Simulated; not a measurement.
**F_i (6-fold void) in InF3 (R-3c), charge −1**

Wanted: the geometry of F_i (6-fold void) at charge −1 in InF3 (R-3c), and the states that it brings. We take a cell of 64 host atoms with 1 F put in.

Program: an electronic-structure code. Level of theory: plane-wave PAW DFT, PBEsol; relaxation and single points of a defect supercell at fixed charge in a uniform background. Results are calculated unless marked as measured.

**1. The starting structure**

The cell holds 65 atoms: 16 In and 49 F. Cell: a = 11.500 Å, b = 11.500 Å, c = 11.500 Å, α = 55.9°, β = 55.9°, γ = 55.9°. It derives from InF3 (space group R-3c). Nearest the centre at fractional (0.087, 0.087, 0.087): F65 at 0.00 Å, F38 at 2.15 Å, F13 at 2.15 Å, F23 at 2.15 Å, F24 at 2.31 Å, F35 at 2.31 Å, F12 at 2.31 Å, In1 at 2.53 Å. The cell carries charge −1.

Known beforehand: the electronic dielectric constant, (2.34, 2.34, 2.39), and the static one, (6.02, 6.02, 6.89), from a response run on this crystal (DFPT, PBEsol) at that run's own cell.

The cell's shortest repeat is 10.8 Å.

**2. Relaxation, PBEsol**

Random displacements of about 0.05 Å break the site symmetry at the start, so that the relaxation can reach a distorted minimum if there is one. Forces are taken at one point at (¼, ¼, ¼). The cell holds 1 electron more than the neutral one, with a uniform background that keeps it neutral on the whole.

qm1.relax/input.yaml reads:

```yaml
crystal:
  lattice:
    - [5.39353936, 3.1139614, 9.66800456]
    - [-5.39353936, 3.1139614, 9.66800456]
    - [0.0, -6.2279228, 9.66800456]
  atoms:
    - { symbol: In, position: [0.0, 0.0, 0.0] }
    - { symbol: In, position: [0.25, 0.25, 0.25] }
    - { symbol: F, position: [0.43667034, 0.125, 0.31332966] }
    - { symbol: F, position: [0.125, 0.31332966, 0.43667034] }
    - { symbol: F, position: [0.18667034, 0.06332966, 0.375] }
    - { symbol: F, position: [0.375, 0.18667034, 0.06332966] }
    - { symbol: F, position: [0.06332966, 0.375, 0.18667034] }
    - { symbol: F, position: [0.31332966, 0.43667034, 0.125] }
    - { symbol: In, position: [0.0, 0.0, 0.5] }
    - { symbol: In, position: [0.25, 0.25, 0.75] }
    - { symbol: F, position: [0.43667034, 0.125, 0.81332966] }
    - { symbol: F, position: [0.125, 0.31332966, 0.93667034] }
    - { symbol: F, position: [0.18667034, 0.06332966, 0.875] }
    - { symbol: F, position: [0.375, 0.18667034, 0.56332966] }
    - { symbol: F, position: [0.06332966, 0.375, 0.68667034] }
    - { symbol: F, position: [0.31332966, 0.43667034, 0.625] }
    - { symbol: In, position: [0.0, 0.5, 0.0] }
    - { symbol: In, position: [0.25, 0.75, 0.25] }
    - { symbol: F, position: [0.43667034, 0.625, 0.31332966] }
    - { symbol: F, position: [0.125, 0.81332966, 0.43667034] }
    - { symbol: F, position: [0.18667034, 0.56332966, 0.375] }
    - { symbol: F, position: [0.375, 0.68667034, 0.06332966] }
    - { symbol: F, position: [0.06332966, 0.875, 0.18667034] }
    - { symbol: F, position: [0.31332966, 0.93667034, 0.125] }
    - { symbol: In, position: [0.0, 0.5, 0.5] }
    - { symbol: In, position: [0.25, 0.75, 0.75] }
    - { symbol: F, position: [0.43667034, 0.625, 0.81332966] }
    - { symbol: F, position: [0.125, 0.81332966, 0.93667034] }
    - { symbol: F, position: [0.18667034, 0.56332966, 0.875] }
    - { symbol: F, position: [0.375, 0.68667034, 0.56332966] }
    - { symbol: F, position: [0.06332966, 0.875, 0.68667034] }
    - { symbol: F, position: [0.31332966, 0.93667034, 0.625] }
    - { symbol: In, position: [0.5, 0.0, 0.0] }
    - { symbol: In, position: [0.75, 0.25, 0.25] }
    - { symbol: F, position: [0.93667034, 0.125, 0.31332966] }
    - { symbol: F, position: [0.625, 0.31332966, 0.43667034] }
    - { symbol: F, position: [0.68667034, 0.06332966, 0.375] }
    - { symbol: F, position: [0.875, 0.18667034, 0.06332966] }
    - { symbol: F, position: [0.56332966, 0.375, 0.18667034] }
    - { symbol: F, position: [0.81332966, 0.43667034, 0.125] }
    - { symbol: In, position: [0.5, 0.0, 0.5] }
    - { symbol: In, position: [0.75, 0.25, 0.75] }
    - { symbol: F, position: [0.93667034, 0.125, 0.81332966] }
    - { symbol: F, position: [0.625, 0.31332966, 0.93667034] }
    - { symbol: F, position: [0.68667034, 0.06332966, 0.875] }
    - { symbol: F, position: [0.875, 0.18667034, 0.56332966] }
    - { symbol: F, position: [0.56332966, 0.375, 0.68667034] }
    - { symbol: F, position: [0.81332966, 0.43667034, 0.625] }
    - { symbol: In, position: [0.5, 0.5, 0.0] }
    - { symbol: In, position: [0.75, 0.75, 0.25] }
    - { symbol: F, position: [0.93667034, 0.625, 0.31332966] }
    - { symbol: F, position: [0.625, 0.81332966, 0.43667034] }
    - { symbol: F, position: [0.68667034, 0.56332966, 0.375] }
    - { symbol: F, position: [0.875, 0.68667034, 0.06332966] }
    - { symbol: F, position: [0.56332966, 0.875, 0.18667034] }
    - { symbol: F, position: [0.81332966, 0.93667034, 0.125] }
    - { symbol: In, position: [0.5, 0.5, 0.5] }
    - { symbol: In, position: [0.75, 0.75, 0.75] }
    - { symbol: F, position: [0.93667034, 0.625, 0.81332966] }
    - { symbol: F, position: [0.625, 0.81332966, 0.93667034] }
    - { symbol: F, position: [0.68667034, 0.56332966, 0.875] }
    - { symbol: F, position: [0.875, 0.68667034, 0.56332966] }
    - { symbol: F, position: [0.56332966, 0.875, 0.68667034] }
    - { symbol: F, position: [0.81332966, 0.93667034, 0.625] }
    - { symbol: F, position: [0.087261, 0.087261, 0.087261] }
  host:
    repeats: [2, 2, 2]
    atoms:
      - { symbol: In, position: [0.0, 0.0, 0.0] }
      - { symbol: In, position: [0.5, 0.5, 0.5] }
      # ... 6 more atoms of the perfect host
total_charge: -1
basis:
  ecutwfc: 420
  xc_grid: 2
hamiltonian:
  xc: pbesol
kpoints:
  mp_grid: { grid: [1, 1, 1], shift: [0.25, 0.25, 0.25] }
scf:
  occupations: { method: fixed }
  max_iter: 60
output:
  forces: true
  charged_corrections:
    epsilon: [2.34, 2.34, 2.39]
    static_epsilon: [6.02, 6.02, 6.89]
    defect_position: [0.087261, 0.087261, 0.087261]
relax:
  f_tol: 0.02
  max_steps: 80
  random_displacement: { amplitude: 0.05, seed: 852 }
checkpoint:
  write: "../qm1.relax.run"
  compress: false
  write_wavefunctions: true
  write_every: 100000
```

The run is started by

```sh
> dft run input.yaml --threads 4 --pin off --max-ram 7536MiB --backend cpu --events-out ev --progress --plain --runs-dir out
```

Numbers of over 12 decimals in the logs are rounded to 6 here.

The program printed:

```text
[... repeated set-up lines and file paths are left out, and long positions are rounded to six places ...]
Engine: dft, aarch64-unknown-linux-gnu
Pseudopotentials: kind: paw
Pseudopotential: In, paw, valence charge 13, recommended cutoff 420 eV (normal), In.paw
Pseudopotential: F, paw, valence charge 7, recommended cutoff 420 eV (normal), F.paw
Functional definition: PBEsol
  exchange = pbesol_x
  correlation = pbesol_c
Crystal: 65 atoms, lattice volume = 974.261 Å³
Basis set: ecut = 420 eV, 19017 PW (Γ), exchange–correlation on 160×160×160 points (8 copies of the dense FFT grid, shifted against one another)
Bands: 341, of which v1, the nominal top of the filled ones, is band 276 counted from 1 (275 counted from 0)
Symmetry: 1 space group operations
k-points: 1
Non-local potential: In, projectors of the file, l = 0: 2, l = 1: 2, l = 2: 2, l = 3: 2
Non-local potential: F, projectors of the file, l = 0: 2, l = 1: 2, l = 2: 1
PAW form: soft (Blöchl's): semilocal exchange-correlation on the pseudo side does not see the compensation charge
PAW frozen core: In, regenerated for the run's functional, and the local potential with it (the file was generated under x = pbe(κ = 0.804, μ = 0.219515), c = pbe(β = 0.066725))
PAW frozen core: F, regenerated for the run's functional, and the local potential with it (the file was generated under x = pbe(κ = 0.804, μ = 0.219515), c = pbe(β = 0.066725))
PAW one-centre angular grid: In, 590 points (default); XC on 64 Gauss nodes
PAW one-centre angular grid: F, 110 points (default); XC on 64 Gauss nodes
Initial density: superposition of atomic densities (neutral atoms scaled as one to the charged cell's electrons: chi_scale 0, normalization atom), corrected by the library's trained network
Initial wavefunctions: pseudopotential atomic-orbital guess
Functional: x = pbesol(κ = 0.804, μ = 0.123457), c = pbesol(β = 0.046)
SCF iter   1: F=—  HF=-127644.950264 eV  |F-HF|=—  |Δ(HF+E_count)|=         —  Δρ=2.22e-2  dr2=4.47e0  ethr=1.77e-3  ⟨swp⟩=5.0  Hψ=1005  notcnv=0  defer=63
preconditioner: auto → Resta (q_TF=auto, 2.482 Å⁻¹)  ε∞=3.4  [insulator: Δε(μ)=1.743 eV  Ē_g=17.901 eV  n_scr=264 (ndim 8)  ℏωp=28.0 eV  f_vac=0.218  ε∞_Penn≈3.4]
SCF iter   2: F=—  HF=-127644.217576 eV  |F-HF|=—  |Δ(HF+E_count)|=   7.33e-1  Δρ=5.57e-2  dr2=2.95e1  ethr=8.09e-4  ⟨swp⟩=3.0  Hψ=599  notcnv=0  defer=63  recentre
SCF iter   3: F=—  HF=-127644.482604 eV  |F-HF|=—  |Δ(HF+E_count)|=   2.65e-1  Δρ=1.57e-2  dr2=2.98e0  ethr=8.09e-4  ⟨swp⟩=2.0  Hψ=598  notcnv=0  defer=63
SCF iter   4: F=—  HF=-127644.051381 eV  |F-HF|=—  |Δ(HF+E_count)|=   4.31e-1  Δρ=1.01e-2  dr2=1.63e0  ethr=5.40e-4  ⟨swp⟩=2.0  Hψ=373  notcnv=0  defer=63
SCF iter   5: F=—  HF=-127643.784565 eV  |F-HF|=—  |Δ(HF+E_count)|=   2.67e-1  Δρ=6.60e-3  dr2=7.06e-1  ethr=2.95e-4  ⟨swp⟩=2.0  Hψ=598  notcnv=0  defer=60
SCF iter   6: F=—  HF=-127643.656403 eV  |F-HF|=—  |Δ(HF+E_count)|=   1.28e-1  Δρ=3.93e-3  dr2=1.39e-1  ethr=1.28e-4  ⟨swp⟩=2.0  Hψ=372  notcnv=0  defer=60
SCF iter   7: F=—  HF=-127643.655185 eV  |F-HF|=—  |Δ(HF+E_count)|=   1.22e-3  Δρ=3.86e-3  dr2=1.96e-1  ethr=2.51e-5  ⟨swp⟩=2.0  Hψ=514  notcnv=0  defer=61
SCF iter   8: F=—  HF=-127643.640528 eV  |F-HF|=—  |Δ(HF+E_count)|=   1.47e-2  Δρ=4.21e-3  dr2=1.48e-1  ethr=2.51e-5  ⟨swp⟩=2.0  Hψ=514  notcnv=0  defer=62
SCF iter   9: F=—  HF=-127643.637783 eV  |F-HF|=—  |Δ(HF+E_count)|=   2.75e-3  Δρ=1.56e-3  dr2=5.74e-3  ethr=2.51e-5  ⟨swp⟩=1.0  Hψ=368  notcnv=0  defer=57
SCF iter  10: F=—  HF=-127643.637467 eV  |F-HF|=—  |Δ(HF+E_count)|=   3.16e-4  Δρ=3.08e-3  dr2=1.18e-1  ethr=1.04e-6  ⟨swp⟩=2.0  Hψ=513  notcnv=0  defer=57
SCF iter  11: F=—  HF=-127643.636746 eV  |F-HF|=—  |Δ(HF+E_count)|=   7.21e-4  Δρ=1.47e-3  dr2=1.22e-2  ethr=1.04e-6  ⟨swp⟩=2.0  Hψ=512  notcnv=0  defer=58
SCF iter  12: F=—  HF=-127643.636331 eV  |F-HF|=—  |Δ(HF+E_count)|=   4.15e-4  Δρ=1.22e-3  dr2=9.59e-3  ethr=1.04e-6  ⟨swp⟩=1.0  Hψ=284  notcnv=0  defer=58
SCF iter  13: F=—  HF=-127643.635838 eV  |F-HF|=—  |Δ(HF+E_count)|=   4.93e-4  Δρ=7.60e-4  dr2=3.99e-3  ethr=1.04e-6  ⟨swp⟩=2.0  Hψ=512  notcnv=0  defer=61
SCF iter  14: F=—  HF=-127643.635620 eV  |F-HF|=—  |Δ(HF+E_count)|=   2.18e-4  Δρ=1.66e-4  dr2=3.47e-4  ethr=7.23e-7  ⟨swp⟩=2.0  Hψ=512  notcnv=0  defer=61
SCF iter  15: F=—  HF=-127643.635612 eV  |F-HF|=—  |Δ(HF+E_count)|=   8.23e-6  Δρ=5.80e-5  dr2=3.49e-5  ethr=6.29e-8  ⟨swp⟩=1.0  Hψ=284  notcnv=0  defer=61
SCF iter  16: F=—  HF=-127643.635612 eV  |F-HF|=—  |Δ(HF+E_count)|=   2.09e-7  Δρ=6.47e-5  dr2=4.32e-5  ethr=6.32e-9  ⟨swp⟩=2.0  Hψ=507  notcnv=0  defer=61
SCF iter  17: F=-127643.635605 eV  HF=-127643.635611 eV  |F-HF|=5.27e-6  |Δ(HF+E_count)|=   1.22e-6  Δρ=2.16e-5  dr2=5.59e-6  ethr=1.81e-9  ⟨swp⟩=2.0  Hψ=857  notcnv=0
SCF 1 converged in 17 iterations: F = -127643.635605 eV  dr2 = 5.59e-6
  greatest PAW one-centre occupation: 0.993 electrons in one spin orbital (limit 2), on the In atom at site 16 (counted from 0), in its partial waves of l = 2
relax step   1: F+E_penalty+E_count = -127643.63560542 eV  Δ(F+E_penalty+E_count) = +0.000e0 eV  max|allowed force component| = 2.432e0 eV/Å  Δτ_max = 0.0000 Å  (17 SCF iters, dr2 threshold 1.00e-5 eV, accepted)
[... the SCF cycles and remarks between the steps are left out from here to the last step ...]
relax step   2: F+E_penalty+E_count = -127645.78629850 eV  Δ(F+E_penalty+E_count) = -2.151e0 eV  max|allowed force component| = 2.306e0 eV/Å  Δτ_max = 0.1949 Å  (7 SCF iters, dr2 threshold 1.00e-4 eV, accepted)
relax step   3: F+E_penalty+E_count = -127646.99732821 eV  Δ(F+E_penalty+E_count) = -1.211e0 eV  max|allowed force component| = 9.920e-1 eV/Å  Δτ_max = 0.1951 Å  (7 SCF iters, dr2 threshold 1.00e-4 eV, accepted)
relax step   4: F+E_penalty+E_count = -127647.40153883 eV  Δ(F+E_penalty+E_count) = -4.042e-1 eV  max|allowed force component| = 3.188e-1 eV/Å  Δτ_max = 0.2000 Å  (6 SCF iters, dr2 threshold 1.00e-4 eV, accepted)
relax step   5: F+E_penalty+E_count = -127647.47396806 eV  Δ(F+E_penalty+E_count) = -7.243e-2 eV  max|allowed force component| = 1.805e-1 eV/Å  Δτ_max = 0.2000 Å  (7 SCF iters, dr2 threshold 1.05e-5 eV, accepted)
relax step   6: F+E_penalty+E_count = -127647.54497287 eV  Δ(F+E_penalty+E_count) = -7.100e-2 eV  max|allowed force component| = 2.642e-1 eV/Å  Δτ_max = 0.1949 Å  (7 SCF iters, dr2 threshold 3.37e-6 eV, accepted)
relax step   7: F+E_penalty+E_count = -127647.64237335 eV  Δ(F+E_penalty+E_count) = -9.740e-2 eV  max|allowed force component| = 2.589e-1 eV/Å  Δτ_max = 0.2000 Å  (6 SCF iters, dr2 threshold 2.24e-5 eV, accepted)
relax step   8: F+E_penalty+E_count = -127647.69848828 eV  Δ(F+E_penalty+E_count) = -5.611e-2 eV  max|allowed force component| = 7.248e-1 eV/Å  Δτ_max = 0.1949 Å  (6 SCF iters, dr2 threshold 6.43e-5 eV, accepted)
relax step   9: F+E_penalty+E_count = -127647.76004458 eV  Δ(F+E_penalty+E_count) = -6.156e-2 eV  max|allowed force component| = 3.151e-2 eV/Å  Δτ_max = 0.1248 Å  (5 SCF iters, dr2 threshold 1.00e-4 eV, accepted)
relax step  10: F+E_penalty+E_count = -127647.76006298 eV  Δ(F+E_penalty+E_count) = -1.839e-5 eV  max|allowed force component| = 3.153e-2 eV/Å  Δτ_max = 0.0000 Å  (6 SCF iters, accepted)
relax step  11: F+E_penalty+E_count = -127647.76434562 eV  Δ(F+E_penalty+E_count) = -4.283e-3 eV  max|allowed force component| = 2.354e-2 eV/Å  Δτ_max = 0.0945 Å  (8 SCF iters, accepted)
relax step  12: F+E_penalty+E_count = -127647.76546644 eV  Δ(F+E_penalty+E_count) = -1.121e-3 eV  max|allowed force component| = 2.876e-2 eV/Å  Δτ_max = 0.0649 Å  (8 SCF iters, accepted)
relax step  13: F+E_penalty+E_count = -127647.76617632 eV  Δ(F+E_penalty+E_count) = -7.099e-4 eV  max|allowed force component| = 2.066e-2 eV/Å  Δτ_max = 0.0164 Å  (6 SCF iters, dr2 threshold 4.61e-7 eV, accepted)
relax step  14: F+E_penalty+E_count = -127647.76681732 eV  Δ(F+E_penalty+E_count) = -6.410e-4 eV  max|allowed force component| = 3.612e-3 eV/Å  Δτ_max = 0.0287 Å  (7 SCF iters, accepted)
SCF iter   1: F=—  HF=-127647.772377 eV  |F-HF|=—  |Δ(HF+E_count)|=         —  Δρ=2.47e-3  dr2=1.67e-2  ethr=3.62e-5  ⟨swp⟩=5.0  Hψ=774  notcnv=0  defer=63
SCF iter   2: F=—  HF=-127647.767678 eV  |F-HF|=—  |Δ(HF+E_count)|=   4.70e-3  Δρ=1.05e-3  dr2=2.60e-3  ethr=3.03e-6  ⟨swp⟩=2.0  Hψ=599  notcnv=0  defer=63
SCF iter   3: F=—  HF=-127647.767433 eV  |F-HF|=—  |Δ(HF+E_count)|=   2.45e-4  Δρ=1.73e-4  dr2=1.07e-4  ethr=4.70e-7  ⟨swp⟩=2.0  Hψ=519  notcnv=0  defer=62
SCF iter   4: F=—  HF=-127647.767459 eV  |F-HF|=—  |Δ(HF+E_count)|=   2.64e-5  Δρ=7.77e-5  dr2=3.41e-5  ethr=1.95e-8  ⟨swp⟩=2.0  Hψ=542  notcnv=0  defer=57
SCF iter   5: F=—  HF=-127647.767066 eV  |F-HF|=—  |Δ(HF+E_count)|=   3.93e-4  Δρ=1.34e-5  dr2=2.10e-6  ethr=6.18e-9  ⟨swp⟩=2.0  Hψ=519  notcnv=0  defer=57
SCF iter   6: F=—  HF=-127647.767067 eV  |F-HF|=—  |Δ(HF+E_count)|=   1.23e-6  Δρ=8.79e-6  dr2=5.08e-7  ethr=3.81e-10  ⟨swp⟩=2.0  Hψ=524  notcnv=0  defer=57
SCF iter   7: F=-127647.767067 eV  HF=-127647.767067 eV  |F-HF|=2.40e-8  |Δ(HF+E_count)|=   7.44e-8  Δρ=3.32e-6  dr2=7.35e-8  ethr=1.81e-11  ⟨swp⟩=3.0  Hψ=1164  notcnv=0
SCF 15 converged in 7 iterations: F = -127647.767067 eV  dr2 = 7.35e-8
relax step  15: F+E_penalty+E_count = -127647.76706693 eV  Δ(F+E_penalty+E_count) = -2.496e-4 eV  max|allowed force component| = 9.352e-3 eV/Å  Δτ_max = 0.0520 Å  (7 SCF iters, accepted)
NSCF: frozen V_eff on 1 k-points
the band table was solved once a step of the walk had ended and its energy, with any forces and stress, was formed, with the checks that follow a solve (1339 applications of the Hamiltonian). They found nothing against the state; [...]
SCF converged after 7 iterations
Free energy (F): -127647.767067 eV
Harris-Foulkes:  -127647.767067 eV  (|F-HF|=2.40e-8)
Internal energy: -127647.767067 eV  (E = F + TS)
E sigma→0 (E₀):  -127647.767067 eV
Fermi energy:    1.883046 eV
--- Per-component energies (eV) ---
  E_band       = -3394.825561
  E_kinetic    = 14020.686904
  E_local      = -53520.661801  (includes V_loc(G=0)·N_el)
  E_nonlocal   = 9608.407477
  E_hartree    = 20634.834499
  E_xc         = -7208.418667
  E_vxc        = -6495.998872  (∫ρ·V_xc dr)
  E_paw        = -74973.332763  (= ΣΔE_a)
  E_vpaw       = -8277.022112  (= ΣTr[D̂ρ^β])
  E_aug_tail   = 0.100311  (compensation charges beyond the density's cutoff)
  E_ewald      = -36215.237156
  E_core_change = 5.854129  (= ΣΔE_core)
  E_smearing   = -0.000000  (= −TS)
  E_closure    = 0.000000  (closes the sum)
  E_deformation_potential = -11.339726  (in the stress; not in F)
  Σ components = -127647.767067   (vs F -127647.767067, Δ=0.00e0)
--- Forces (eV/Å), atoms counted from 1 ---
  atom   1  In    -0.00298973     0.00187404     0.00625576
  atom   2  In     0.00011987    -0.00163493     0.00093262
  [... 7 atoms left out ...]
  atom  10  In     0.00065082     0.00090117     0.00020751
  [... 1 atom left out ...]
  atom  12  F      0.00194457    -0.00234785    -0.00797102
  atom  13  F     -0.00929076    -0.00345218     0.00468585
  [... 9 atoms left out ...]
  atom  23  F      0.00075357    -0.00197126    -0.00165679
  atom  24  F      0.00203138    -0.00060633     0.00217726
  [... 9 atoms left out ...]
  atom  34  In    -0.00167192    -0.00009163    -0.00425192
  atom  35  F      0.00086054    -0.00217480     0.00164779
  [... 2 atoms left out ...]
  atom  38  F      0.00411704     0.00048757     0.00296769
  [... 26 atoms left out ...]
  atom  65  F      0.00494234     0.00145617    -0.00935236
  max |Σ_I F_I| component: 5.98e-5 eV/Å
--- Charged-cell corrections in eV (Makov–Payne, q = -1.000 e, ε = [6.020, 6.020, 6.890]) ---
  F (periodic)     = -127647.767067  (uncorrected; the corrections below are reported, never added to it)
  E_corr1          = +0.333087  (monopole, q²α_M/2ε̄L, of the cell on which ε is isotropic)
  F Makov-Payne    = -127647.433980  (F + E_corr1; no measured alignment; for a localised charge, not one spread in a band: unchecked)
  no potential alignment in this run, which stands beside a crystal: run the host's input off dft write-host-input, and read the two finished runs by dft place-levels (neither reads a slab, a wire or a sheet, whose cell leaves a vacuum)
--- Band table (eV) ---
  k-point 0: bands = ["-19.2125", "-19.0822", "-19.0529", "-19.0308", [... 333 left out ...] "14.8331", "14.9134", "14.9376", "15.0738"]
--- Relaxed structure (15 steps of the walk, 15 accepted, 0 SCFs on fresh bases) ---
  F+E_penalty+E_count = -127647.76706693 eV   max|allowed force component| = 9.352e-3 eV/Å
  atoms:
    - { symbol: In, position: [0.010984, 0.016559, -0.009485] }
    - { symbol: In, position: [0.253066, 0.247083, 0.253741] }
    [... 7 atoms left out ...]
    - { symbol: In, position: [0.239712, 0.230520, 0.772233] }
    [... 1 atom left out ...]
    - { symbol: F, position: [0.184531, 0.338326, 0.906739] }
    - { symbol: F, position: [0.228238, 0.028211, 0.820865] }
    [... 9 atoms left out ...]
    - { symbol: F, position: [0.064855, 0.877931, 0.185956] }
    - { symbol: F, position: [0.314028, 0.935993, 0.129735] }
    [... 9 atoms left out ...]
    - { symbol: In, position: [0.750936, 0.245066, 0.247416] }
    - { symbol: F, position: [0.937336, 0.120190, 0.313730] }
    [... 2 atoms left out ...]
    - { symbol: F, position: [0.804907, 0.165066, 0.096713] }
    [... 26 atoms left out ...]
    - { symbol: F, position: [0.056656, 0.179276, -0.021195] }
```

Wall time 4.5 min (4 threads of Arm Neoverse V1, shared host); peak memory 2.2 GiB.

The steps of the relaxation:

| step | energy less that of the first step (eV) | largest force component (eV/Å) |
| --- | --- | --- |
| 1 | 0.0000 | 2.4318 |
| 2 | -2.1507 | 2.3056 |
| 3 | -3.3617 | 0.9920 |
| 4 | -3.7659 | 0.3188 |
| 5 | -3.8384 | 0.1805 |
| 6 | -3.9094 | 0.2642 |
| 7 | -4.0068 | 0.2589 |
| 8 | -4.0629 | 0.7248 |
| 9 | -4.1244 | 0.0315 |
| 10 | -4.1245 | 0.0315 |
| 11 | -4.1287 | 0.0235 |
| 12 | -4.1299 | 0.0288 |
| 13 | -4.1306 | 0.0207 |
| 14 | -4.1312 | 0.0036 |
| 15 | -4.1315 | 0.0094 |

The atoms that moved most (Å, from the sites as typed, ahead of the random displacement, the mean shift of all atoms taken out):

```csv
atom,dx,dy,dz,length
F65,-0.664,0.866,-0.458,1.184
F38,-0.265,-0.494,-0.567,0.797
F13,0.411,0.357,-0.464,0.715
F12,0.183,0.449,0.525,0.715
F29,-0.129,-0.134,0.252,0.313
F37,-0.023,-0.197,0.211,0.290
F56,0.236,0.122,-0.068,0.274
F32,0.051,0.176,-0.200,0.271
```

The largest force component ends at 0.0094 eV/Å, within the tolerance of 0.02 eV/Å. The energy fell by 4.13 eV, counted from the randomly displaced start.

Neighbours of F65 at the end:

```
atom  distance (Å)
 In1         2.130
In10         2.155
 F13         2.427
 F38         2.476
 F12         2.479
 F15         2.768
 F23         2.886
 F40         2.980
```

[end of part 1 of 2]

[Logs are printed without paths, hosts, clocks, repeated set-up lines and the standing remarks that a program may print on its own settings, such as how far it seeks lower states.]

[Hosts, paths, dates, database ids (printed as entryN), source tags and the programs' standing remarks are cut or masked in the printed files.]

[A defect's name tells the site on which it was built; relaxed atoms can leave that site.]

[For some hosts the program warned that the k-mesh of the response run may be too coarse for force constants and the static dielectric constant; such warnings are not shown here.]
